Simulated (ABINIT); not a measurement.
Two runs on NaHF2 (R-3m).

```xyz
4
Lattice="1.7370 1.0029 4.5833 -1.7370 1.0029 4.5833 0.0000 -2.0057 4.5833" Properties=species:S:1:pos:R:3 pbc="T T T"
Na    0.0000    0.0000    0.0000
H     0.0000    0.0000    6.8750
F     0.0000    0.0000    5.7420
F     0.0000    0.0000    8.0080
```

The cell and positions come from the Crystallography Open Database and are kept as given unless a step says otherwise.

The first (ABINIT, G0W0 on PBEsol, norm-conserving files, 4×4×4 mesh, 43 bands, screening to 106.1 eV, Godby-Needs plasmon pole) moved the gap on the mesh from 6.93 eV to 11.43 eV.

**Question.** What gap does the second give (ABINIT, evGW0 on PBEsol, norm-conserving files, 4×4×4 mesh, 43 bands, screening to 106.1 eV, Godby-Needs plasmon pole, carried to self-consistency)?

12.02 eV, that is +0.59 eV from the first. Updating the levels in G widens the gap a little.

Wall times in the study that this comes from, which may hold more runs than are used here (ABINIT, PBEsol, NaHF2, 4 atoms, cutoff 38 Ha), all on 4 MPI ranks of Arm Neoverse V1, shared host:

| run | k-mesh | bands | screening cutoff | frequencies | runs | wall time |
| --- | --- | --- | --- | --- | --- | --- |
| SCF | 8×8×8 | – | – | – | 1 | 73 s |
| states at fixed density | 4×4×4 | 47 | – | – | 1 | 18 s |
| screening | 4×4×4 | 43 | 3.9 Ha | plasmon pole | 1 | 36 s |
| G0W0 self-energy | 4×4×4 | 43 | 3.9 Ha | plasmon pole | 1 | 5 s |
| evGW0 self-energy, one cycle | 4×4×4 | 43 | 3.9 Ha | plasmon pole | 3 | 1.8 min each |

Each time is that of one step. Some steps read the files of earlier runs, which need not all be listed here.

[Paths, hosts, dates, memory and timing lines, banners, echoed tables and standing remarks are left out of the program output.]

[Logs are printed without paths, hosts, clocks, repeated set-up lines and the standing remarks that a program may print on its own settings, such as how far it seeks lower states.]

[Runs of the session that timed out or met a known fault of the program may be left out.]

[Hosts, paths, dates, database ids (printed as entryN), source tags and the programs' standing remarks are cut or masked in the printed files.]

[G0W0 gaps are taken among the corrected bands and points alone; a level outside them can change the order at an edge.]

[Where the unnamed code stands beside ABINIT at settings called matched, ABINIT's density can come from a denser mesh and the files from another edition; pairs whose starting gaps differed by over 0.03 eV were left out, so agreement reads better than it is.]
